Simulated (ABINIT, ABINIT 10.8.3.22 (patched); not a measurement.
# NaF (Villiaumite): one start, several treatments of the self-energy

Aim: compare treatments of exchange, screening and correlation for the gap of NaF (Villiaumite).

Program: ABINIT 10.8.3.22 (patched build). Level of theory: PBEsol and many-body steps on it, plane waves. Results are calculated unless marked as measured.

**1. Starting point**

Symmetry: Fm-3m, No. 225, cubic system. The conventional cell has a = 4.640 Å, b = 4.640 Å, c = 4.640 Å, α = 90.00°, β = 90.00°, γ = 90.00°. Nearest to Na lie 6 F at 2.32 Å. Nearest to F lie 6 Na at 2.32 Å. Farther neighbours and most contacts between anions are not listed.

The cell and positions come from the Crystallography Open Database and are kept as given unless a step says otherwise.

**2. Empty states on the mesh, 4×4×4 mesh, 46 bands**

This step: ABINIT 10.8.3.22 (patched build); DFT, PBEsol, plane waves, norm-conserving pseudopotentials.

The sums over transitions need many empty states on a uniform mesh; this step solves for them.

run.abi

```
acell 3*1.0 Angstrom
rprim 
  -0.000000000000 2.320000000000 2.320000000000
  2.320000000000 -0.000000000000 2.320000000000
  2.320000000000 2.320000000000 -0.000000000000
ntypat 2
znucl 11 9
natom 2
typat 1 2
xred 
  0.000000000000 0.000000000000 0.000000000000
  0.500000000000 0.500000000000 0.500000000000
pp_dirpath "pseudos"
pseudos "Na.upf, F.upf"
ecut 38
ngkpt 4 4 4
nshiftk 1
shiftk 0 0 0
kptopt 1
chksymbreak 0
iscf -2
irdden 1
istwfk *1
nband 46
nbdbuf 4
tolwfr 1e-09
nstep 60
prtvol 0
indata_prefix "in"
outdata_prefix "out"
tmpdata_prefix "tmp"
```

Run with:

```console
abinit run.abi > log
```

Numbers of over 12 decimals in the logs are rounded to 6 here.

What it wrote:

```text
.Version 10.8.3.22 of ABINIT. v10.8.2 released Aug 2026.

 Symmetries : space group Fm -3 m (#225); Bravais cF (face-center cubic)
[... echo of the input left out ...]
== DATASET  1 ==================================================================
-   mpi_nproc: 1, omp_nthreads: -1 (-1 if OMP is not activated)

--- !DatasetInfo
iteration_state: {dtset: 1, }
dimensions: {natom: 2, nkpt: 8, mband: 46, nsppol: 1, nspinor: 1, nspden: 1, mpw: 1917, }
cutoff_energies: {ecut:  38.0, pawecutdg:  -1.0, }
[...]
1.71396    1.75774    1.86203    1.86203    1.88699    1.88699    1.88699    2.19636
   2.19636    2.32142    2.32142    2.32142    2.41339    2.41339    2.41339    2.59027
   2.59027    2.59027    2.63287    2.63287    2.63287    2.68013
 prteigrs : prtvol=0 or 1, do not print more k-points.

== END DATASET(S) ==============================================================
================================================================================

 -outvars: echo values of variables after computation  --------
            nband          46
             nkpt           8
          spgroup         225
 [... the other variables as echoed above ...]

 Calculation completed.
```

It took 9.5 s on 1 MPI rank of Arm Neoverse V2, shared host; peak memory 0.07 GiB.

Numbers from this step:

* gap: 6.181 eV
* k of the valence top: 0, 0, 0
* k of the conduction bottom: 0, 0, 0
* least direct gap: 6.181 eV
* k points computed: 8
* lowest point of the top converged band, above the valence top: 67.0480 eV

On this mesh the gap is 6.181 eV.

The density comes from a self-consistent run that is not shown.

**3. Screening, 4×4×4 mesh, 42 bands, screening to 152.4 eV**

The RPA dielectric matrix is built and inverted for each q.

This step: RPA screening on PBEsol, plane waves, norm-conserving pseudopotentials.

run.abi, as its differences from that of step 2:

```diff
@@ -20,10 +20,11 @@
 chksymbreak 0
-iscf -2
-irdden 1
 istwfk *1
-nband 46
-nbdbuf 4
-tolwfr 1e-09
-nstep 60
-prtvol 0
+occopt 1
+irdwfk 1
+optdriver 3
+nband 42
+ecuteps 5.6
+inclvkb 2
+awtr 1
+symchi 1
 indata_prefix "in"
```

Run with:

```console
abinit run.abi > log
```

What it wrote:

```text
.Version 10.8.3.22 of ABINIT. v10.8.2 released Aug 2026.

 Symmetries : space group Fm -3 m (#225); Bravais cF (face-center cubic)
[... echo of the input left out ...]
== DATASET  1 ==================================================================
-   mpi_nproc: 1, omp_nthreads: -1 (-1 if OMP is not activated)

--- !DatasetInfo
iteration_state: {dtset: 1, }
dimensions: {natom: 2, nkpt: 8, mband: 42, nsppol: 1, nspinor: 1, nspden: 1, mpw: 1917, }
cutoff_energies: {ecut:  38.0, pawecutdg:  -1.0, }
electrons: {nelect:   1.60000000E+01, charge:   0.00000000E+00, occopt:   1.00000000E+00, tsmear:   1.00000000E-02, }

 SCREENING: Calculation of the susceptibility and dielectric matrices

 Based on a program developped by R.W. Godby, V. Olevano, G. Onida, and L. Reining.
 Incorporated in ABINIT by V. Olevano, G.-M. Rignanese, and M. Torrent.
.Using double precision arithmetic ; gwpc =  8

[... cell and pseudopotentials left out ...]
--------------------------------------------------------------------------------

 ==== K-mesh for the wavefunctions ====
 Number of points in the irreducible wedge :     8
[... list of points left out ...]
 Together with 48 symmetry operations and time-reversal symmetry
 yields    64 points in the full Brillouin Zone.

 ==== Q-mesh for the screening function ====
 Number of points in the irreducible wedge :     8
[... list of points left out ...]
 Together with 48 symmetry operations and time-reversal symmetry
 yields    64 points in the full Brillouin Zone.

 setmesh: FFT mesh size selected  =    24x   24x   24
          total number of points  =        13824

 vcoul_init : cutoff-mode = AUXILIARY_FUNCTION
 q-points for optical limit:   1
     1)      0.000010    0.000020    0.000030

- screening: taking advantage of time-reversal symmetry
- Maximum band index for partially occupied states nbvw = 8
- Remaining bands to be divided among processors   nbcw = 34
- Number of bands treated by each node ~34

 Number of electrons calculated from density =   16.0000; Expected =   16.0000
 average of density, n =  0.094936
 r_s =    1.3599
 omega_plasma =   29.7215 [eV]

 calculating chi0 at frequencies [eV] :
  1    0.000000E+00    0.000000E+00
  2    0.000000E+00    2.972147E+01

--------------------------------------------------------------------------------
  q-point number  1        q = ( 0.000000, 0.000000, 0.000000) [r.l.u.]
--------------------------------------------------------------------------------
[... chi0 elements left out ...]
 For q-point:  0.000010 0.000020 0.000030
  dielectric constant =   1.8196
  dielectric constant without local fields =   1.9093

  Average fulfillment of the sum rule on Im[epsilon] for q-point    1 :     37.96  [%]
[... wings left out ...]
  q-point number  2        q = ( 0.250000, 0.000000, 0.000000) [r.l.u.]
--------------------------------------------------------------------------------
[... chi0 elements left out ...]
  Average fulfillment of the sum rule on Im[epsilon] for q-point    2 :     54.23  [%]

 [... 6 further q-points ...]
```

It took 9.5 s on 1 MPI rank; peak memory 0.15 GiB.

This step gave:

- ε∞ with local fields, on this mesh, along the program's q direction: 1.820
- the same without local fields: 1.909
- plasma frequency: 29.72 eV
- plane waves in the screening matrix: 113

Local fields lower ε∞ by 5 %. On a Γ-centred mesh this coarse the value itself is usually too large, while a short band sum pulls it down.

**4. G0W0, Godby-Needs plasmon pole**

The self-energy is evaluated for the states that the input lists, and the levels follow from it, in one-shot runs by the linearised quasiparticle equation.

This step: G0W0 on PBEsol, plane waves, norm-conserving pseudopotentials.

run.abi, as its differences from that of step 3:

```diff
@@ -23,8 +23,15 @@
 irdwfk 1
-optdriver 3
+optdriver 4
 nband 42
+gwcalctyp 0
+ecutsigx 38
+symsigma 1
+nkptgw 1
+kptgw 
+  0.0000000000 0.0000000000 0.0000000000
+bdgw 
+  6 12
 ecuteps 5.6
-inclvkb 2
-awtr 1
-symchi 1
+irdscr 1
+ppmodel 1
 indata_prefix "in"
```

Run with:

```console
abinit run.abi > log
```

What it wrote:

```text
.Version 10.8.3.22 of ABINIT. v10.8.2 released Aug 2026.

 Symmetries : space group Fm -3 m (#225); Bravais cF (face-center cubic)
[... echo of the input left out ...]
== DATASET  1 ==================================================================
-   mpi_nproc: 1, omp_nthreads: -1 (-1 if OMP is not activated)

--- !DatasetInfo
iteration_state: {dtset: 1, }
dimensions: {natom: 2, nkpt: 8, mband: 42, nsppol: 1, nspinor: 1, nspden: 1, mpw: 1917, }
cutoff_energies: {ecut:  38.0, pawecutdg:  -1.0, }
electrons: {nelect:   1.60000000E+01, charge:   0.00000000E+00, occopt:   1.00000000E+00, tsmear:   1.00000000E-02, }

 SIGMA: Calculation of the GW corrections

 Based on a program developped by R.W. Godby, V. Olevano, G. Onida, and L. Reining.
 Incorporated in ABINIT by V. Olevano, G.-M. Rignanese, and M. Torrent.
.Using double precision arithmetic ; gwpc =  8

[... cell and pseudopotentials left out ...]
--------------------------------------------------------------------------------

 ==== K-mesh for the wavefunctions ====
 Number of points in the irreducible wedge :     8
[... list of points left out ...]
 Together with 48 symmetry operations and time-reversal symmetry
 yields    64 points in the full Brillouin Zone.

 ==== Q-mesh for screening function ====
 Number of points in the irreducible wedge :     8
[... list of points left out ...]
 Together with 48 symmetry operations and time-reversal symmetry
 yields    64 points in the full Brillouin Zone.

 vcoul_init : cutoff-mode = AUXILIARY_FUNCTION
 q-points for optical limit:   1
     1)      0.000010    0.000020    0.000030
 setmesh: FFT mesh size selected  =    36x   36x   36
          total number of points  =        46656

 Number of electrons calculated from density =   16.0000; Expected =   16.0000
 average of density, n =  0.094936
 r_s =    1.3599
 omega_plasma =   29.7215 [eV]

 === KS Band Gaps ===
  >>>> For spin  1
   Minimum direct gap =   6.1803 [eV], located at k-point      :   0.0000  0.0000  0.0000
   Fundamental gap    =   6.1803 [eV], Top of valence bands at :   0.0000  0.0000  0.0000
                                       Bottom of conduction at :   0.0000  0.0000  0.0000
 SIGMA fundamental parameters:
 PLASMON POLE MODEL  1
 number of plane-waves for SigmaX                 1917
 number of plane-waves for SigmaC and W            113
 number of plane-waves for wavefunctions          1917
 number of bands                                    42
 number of independent spin polarizations            1
 number of spinorial components                      1
 number of k-points in IBZ                           8
 number of q-points in IBZ                           8
 number of symmetry operations                      48
 number of k-points in BZ                           64
 number of q-points in BZ                           64
 number of frequencies for dSigma/dE                 9
 frequency step for dSigma/dE [eV]                0.25
 number of omega for Sigma on real axis              0
 max omega for Sigma on real axis  [eV]           0.00
 zcut for avoiding poles [eV]                     0.10

 EPSILON^-1 parameters (SCR file):
 dimension of the eps^-1 matrix on file            113
 dimension of the eps^-1 matrix used               113
 number of plane-waves for wavefunctions          1917
 number of bands                                    42
 number of q-points in IBZ                           8
 number of frequencies                               2
 number of real frequencies                          1
 number of imag frequencies                          1

 matrix elements of self-energy operator (all in [eV])

 Perturbative Calculation

--- !SelfEnergy_ee
iteration_state: {dtset: 1, }
kpoint     : [   0.000,    0.000,    0.000, ]
spin       : 1
KS_gap     :    6.180
QP_gap     :   10.439
Delta_QP_KS:    4.259
data: !SigmaeeData |
     Band     E0 <VxcDFT>   SigX SigC(E0)      Z dSigC/dE  Sig(E)    E-E0       E
        6  -1.485 -22.214 -30.057   4.710   0.823  -0.216 -24.791  -2.577  -4.062
        7  -1.485 -22.214 -30.057   4.710   0.823  -0.216 -24.791  -2.577  -4.062
        8  -1.485 -22.214 -30.057   4.710   0.823  -0.216 -24.791  -2.577  -4.062
        9   4.696  -9.609  -5.258  -2.491   0.904  -0.106  -7.927   1.682   6.377
       10  17.416  -7.362  -2.141  -2.970   0.908  -0.101  -5.318   2.044  19.460
       11  17.416  -7.362  -2.141  -2.970   0.908  -0.101  -5.318   2.044  19.460
       12  17.416  -7.362  -2.141  -2.970   0.908  -0.101  -5.318   2.044  19.460

== END DATASET(S) ==============================================================
================================================================================

 -outvars: echo values of variables after computation  --------
           etotal      0.0000000000E+00
            nband          42
             nkpt           8
          spgroup         225
 [... the other variables as echoed above ...]

 Calculation completed.
```

The job ended after 3.1 s (1 MPI rank; peak memory 0.16 GiB).

This step gave:

| Property | Result |
| --- | --- |
| G0W0 gap on the points computed | 10.44 eV |
| starting gap on the mesh | 6.181 eV |
| k of the valence top | 0, 0, 0 |
| k of the conduction bottom | 0, 0, 0 |
| Z at the valence top | 0.823 |
| Z at the conduction bottom | 0.904 |
| least direct G0W0 gap on the computed points | 10.44 eV |

The gap on the mesh goes from 6.18 eV to 10.44 eV, a correction of +4.26 eV.

**5. G0W0, Hybertsen-Louie plasmon pole**

run.abi, as its differences from that of step 4:

```diff
@@ -35,3 +35,3 @@
 irdscr 1
-ppmodel 1
+ppmodel 2
 indata_prefix "in"
```

Run with:

```console
abinit run.abi > log
```

What it wrote:

```text
.Version 10.8.3.22 of ABINIT. v10.8.2 released Aug 2026.

 Symmetries : space group Fm -3 m (#225); Bravais cF (face-center cubic)
[... echo of the input left out ...]
== DATASET  1 ==================================================================
-   mpi_nproc: 1, omp_nthreads: -1 (-1 if OMP is not activated)

--- !DatasetInfo
iteration_state: {dtset: 1, }
dimensions: {natom: 2, nkpt: 8, mband: 42, nsppol: 1, nspinor: 1, nspden: 1, mpw: 1917, }
cutoff_energies: {ecut:  38.0, pawecutdg:  -1.0, }
electrons: {nelect:   1.60000000E+01, charge:   0.00000000E+00, occopt:   1.00000000E+00, tsmear:   1.00000000E-02, }

 SIGMA: Calculation of the GW corrections

 Based on a program developped by R.W. Godby, V. Olevano, G. Onida, and L. Reining.
 Incorporated in ABINIT by V. Olevano, G.-M. Rignanese, and M. Torrent.
.Using double precision arithmetic ; gwpc =  8

[... cell and pseudopotentials left out ...]
--------------------------------------------------------------------------------

 ==== K-mesh for the wavefunctions ====
 Number of points in the irreducible wedge :     8
[... list of points left out ...]
 Together with 48 symmetry operations and time-reversal symmetry
 yields    64 points in the full Brillouin Zone.

 ==== Q-mesh for screening function ====
 Number of points in the irreducible wedge :     8
[... list of points left out ...]
 Together with 48 symmetry operations and time-reversal symmetry
 yields    64 points in the full Brillouin Zone.

 vcoul_init : cutoff-mode = AUXILIARY_FUNCTION
 q-points for optical limit:   1
     1)      0.000010    0.000020    0.000030
 setmesh: FFT mesh size selected  =    36x   36x   36
          total number of points  =        46656

 Number of electrons calculated from density =   16.0000; Expected =   16.0000
[...]
number of q-points in BZ                           64
 number of frequencies for dSigma/dE                 9
 frequency step for dSigma/dE [eV]                0.25
 number of omega for Sigma on real axis              0
 max omega for Sigma on real axis  [eV]           0.00
 zcut for avoiding poles [eV]                     0.10

 EPSILON^-1 parameters (SCR file):
 dimension of the eps^-1 matrix on file            113
 dimension of the eps^-1 matrix used               113
 number of plane-waves for wavefunctions          1917
 number of bands                                    42
 number of q-points in IBZ                           8
 number of frequencies                               2
 number of real frequencies                          1
 number of imag frequencies                          1

 matrix elements of self-energy operator (all in [eV])

 Perturbative Calculation

--- !SelfEnergy_ee
iteration_state: {dtset: 1, }
kpoint     : [   0.000,    0.000,    0.000, ]
spin       : 1
KS_gap     :    6.180
QP_gap     :   11.363
Delta_QP_KS:    5.183
data: !SigmaeeData |
     Band     E0 <VxcDFT>   SigX SigC(E0)      Z dSigC/dE  Sig(E)    E-E0       E
        6  -1.485 -22.214 -30.057   3.755   0.912  -0.097 -25.942  -3.728  -5.213
        7  -1.485 -22.214 -30.057   3.755   0.912  -0.097 -25.942  -3.728  -5.213
        8  -1.485 -22.214 -30.057   3.755   0.912  -0.097 -25.942  -3.728  -5.213
        9   4.696  -9.609  -5.258  -2.801   0.938  -0.066  -8.154   1.455   6.150
       10  17.416  -7.362  -2.141  -3.126   0.940  -0.064  -5.392   1.969  19.386
       11  17.416  -7.362  -2.141  -3.126   0.940  -0.064  -5.392   1.969  19.386
       12  17.416  -7.362  -2.141  -3.126   0.940  -0.064  -5.392   1.969  19.386

== END DATASET(S) ==============================================================
================================================================================

 -outvars: echo values of variables after computation  --------
           etotal      0.0000000000E+00
            nband          42
             nkpt           8
          spgroup         225
 [... the other variables as echoed above ...]

 Calculation completed.
```

Wall time 3 s (1 MPI rank); peak memory 0.15 GiB.

This step gave:

```
G0W0 gap on the points computed              : 11.36 eV
starting gap on the mesh                     : 6.181 eV
k of the valence top                         : 0, 0, 0
k of the conduction bottom                   : 0, 0, 0
Z at the valence top                         : 0.912
Z at the conduction bottom                   : 0.938
least direct G0W0 gap on the computed points : 11.36 eV
```

Against G0W0 in ABINIT (4×4×4 mesh, 42 bands, screening to 152.4 eV, Godby-Needs plasmon pole), the gap moves by +0.924 eV.

**6. G0W0, von der Linden-Horsch plasmon pole**

run.abi, as its differences from that of step 5:

```diff
@@ -35,3 +35,3 @@
 irdscr 1
-ppmodel 2
+ppmodel 3
 indata_prefix "in"
```

Run with:

```console
abinit run.abi > log
```

What it wrote:

```text
.Version 10.8.3.22 of ABINIT. v10.8.2 released Aug 2026.

 Symmetries : space group Fm -3 m (#225); Bravais cF (face-center cubic)
[... echo of the input left out ...]
== DATASET  1 ==================================================================
-   mpi_nproc: 1, omp_nthreads: -1 (-1 if OMP is not activated)

--- !DatasetInfo
iteration_state: {dtset: 1, }
dimensions: {natom: 2, nkpt: 8, mband: 42, nsppol: 1, nspinor: 1, nspden: 1, mpw: 1917, }
cutoff_energies: {ecut:  38.0, pawecutdg:  -1.0, }
[...]
10  17.416  -7.362  -2.141  -3.156   0.950  -0.053  -5.400   1.962  19.378
       11  17.416  -7.362  -2.141  -3.156   0.950  -0.053  -5.400   1.962  19.378
       12  17.416  -7.362  -2.141  -3.156   0.950  -0.053  -5.400   1.962  19.378

== END DATASET(S) ==============================================================
================================================================================

 -outvars: echo values of variables after computation  --------
           etotal      0.0000000000E+00
            nband          42
             nkpt           8
          spgroup         225
 [... the other variables as echoed above ...]

 Calculation completed.
```

It took 2.3 s on 1 MPI rank; peak memory 0.15 GiB.

This step gave:

```yaml
g0w0_gap_on_the_points_computed: 10.71 eV
starting_gap_on_the_mesh: 6.181 eV
k_of_the_valence_top: 0, 0, 0
k_of_the_conduction_bottom: 0, 0, 0
least_direct_g0w0_gap_on_the_computed_points: 10.71 eV
```

Against G0W0 in ABINIT (4×4×4 mesh, 42 bands, screening to 152.4 eV, Godby-Needs plasmon pole), the gap moves by +0.271 eV.

**7. G0W0, Engel-Farid plasmon pole**

run.abi, as its differences from that of step 6:

```diff
@@ -35,3 +35,3 @@
 irdscr 1
-ppmodel 3
+ppmodel 4
 indata_prefix "in"
```

Run with:

```console
abinit run.abi > log
```

What it wrote:

```text
.Version 10.8.3.22 of ABINIT. v10.8.2 released Aug 2026.

 Symmetries : space group Fm -3 m (#225); Bravais cF (face-center cubic)
[... echo of the input left out ...]
== DATASET  1 ==================================================================
-   mpi_nproc: 1, omp_nthreads: -1 (-1 if OMP is not activated)

--- !DatasetInfo
iteration_state: {dtset: 1, }
dimensions: {natom: 2, nkpt: 8, mband: 42, nsppol: 1, nspinor: 1, nspden: 1, mpw: 1917, }
cutoff_energies: {ecut:  38.0, pawecutdg:  -1.0, }
[...]
10  17.416  -7.362  -2.141  -3.021   0.913  -0.096  -5.354   2.007  19.424
       11  17.416  -7.362  -2.141  -3.021   0.913  -0.096  -5.354   2.007  19.424
       12  17.416  -7.362  -2.141  -3.021   0.913  -0.096  -5.354   2.007  19.424

== END DATASET(S) ==============================================================
================================================================================

 -outvars: echo values of variables after computation  --------
           etotal      0.0000000000E+00
            nband          42
             nkpt           8
          spgroup         225
 [... the other variables as echoed above ...]

 Calculation completed.
```

Wall time 2.3 s (1 MPI rank); peak memory 0.15 GiB.

Numbers from this step:

```yaml
g0w0_gap_on_the_points_computed: 10.47 eV
starting_gap_on_the_mesh: 6.181 eV
k_of_the_valence_top: 0, 0, 0
k_of_the_conduction_bottom: 0, 0, 0
least_direct_g0w0_gap_on_the_computed_points: 10.47 eV
```

Against G0W0 in ABINIT (4×4×4 mesh, 42 bands, screening to 152.4 eV, Godby-Needs plasmon pole), the gap moves by +0.028 eV.

(Continued in part 2 of 2.)

[Paths, hosts, dates, memory and timing lines, banners, echoed tables and standing remarks are left out of the program output.]

[Logs are printed without paths, hosts, clocks, repeated set-up lines and the standing remarks that a program may print on its own settings, such as how far it seeks lower states.]

[Runs of the session that timed out or met a known fault of the program may be left out.]

[Hosts, paths, dates, database ids (printed as entryN), source tags and the programs' standing remarks are cut or masked in the printed files.]

[G0W0 gaps are taken among the corrected bands and points alone; a level outside them can change the order at an edge.]

[Where the unnamed code stands beside ABINIT at settings called matched, ABINIT's density can come from a denser mesh and the files from another edition; pairs whose starting gaps differed by over 0.03 eV were left out, so agreement reads better than it is.]
